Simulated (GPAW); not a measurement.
Two runs on GaP (F-43m).

```
Ga P
1.0
     0.00000    2.72525    2.72525
     2.72525    0.00000    2.72525
     2.72525    2.72525    0.00000
Ga P
1 1
Direct
  0.00000 0.00000 0.00000
  0.25000 0.25000 0.25000
```

The cell and positions come from the Crystallography Open Database and are kept as given unless a step says otherwise.

The first (GPAW, G0W0 on LDA, PAW, 4×4×4 mesh, 128 bands, screening to 125 eV, Godby-Needs plasmon pole) moved the gap on the mesh from 1.51 eV to 2.19 eV.

Question: What gap does the second give (GPAW, G0W0 on LDA, PAW, 4×4×4 mesh, 128 bands, screening to 125 eV, full frequency, Hilbert transform)?

2.23 eV, that is +0.04 eV from the first. These two treatments agree here; that need not hold for other pole counts or grids.

These stock PAW sets were not made for GW; the filled d or f shell of Ga lies in the frozen core, which bears on start and correction.

In the G0W0 run levels were corrected at 2 k points alone, so a gap called «on the mesh» is the least over those, and an edge elsewhere would be missed.

Wall times in the study that this comes from, which may hold more runs than are used here (GPAW, LDA, GaP, 2 atoms, k-mesh 4×4×4, cutoff 450 eV), all on 4 MPI ranks of Arm Neoverse V1, shared host:

| run | bands | screening cutoff | frequencies | wall time |
| --- | --- | --- | --- | --- |
| states at fixed density | 138 | – | – | 4.8 s |
| G0W0 | 128 | 125 eV | plasmon pole | 19 s |
| G0W0 | 128 | 125 eV | full frequency | 53 s |

Each time is that of one step. Some steps read the files of earlier runs, which need not all be listed here.

[Paths, hosts, dates, memory and timing lines, banners, echoed tables and standing remarks are left out of the program output.]

[Logs are printed without paths, hosts, clocks, repeated set-up lines and the standing remarks that a program may print on its own settings, such as how far it seeks lower states.]

[Runs of the session that timed out or met a known fault of the program may be left out.]

[Hosts, paths, dates, database ids (printed as entryN), source tags and the programs' standing remarks are cut or masked in the printed files.]
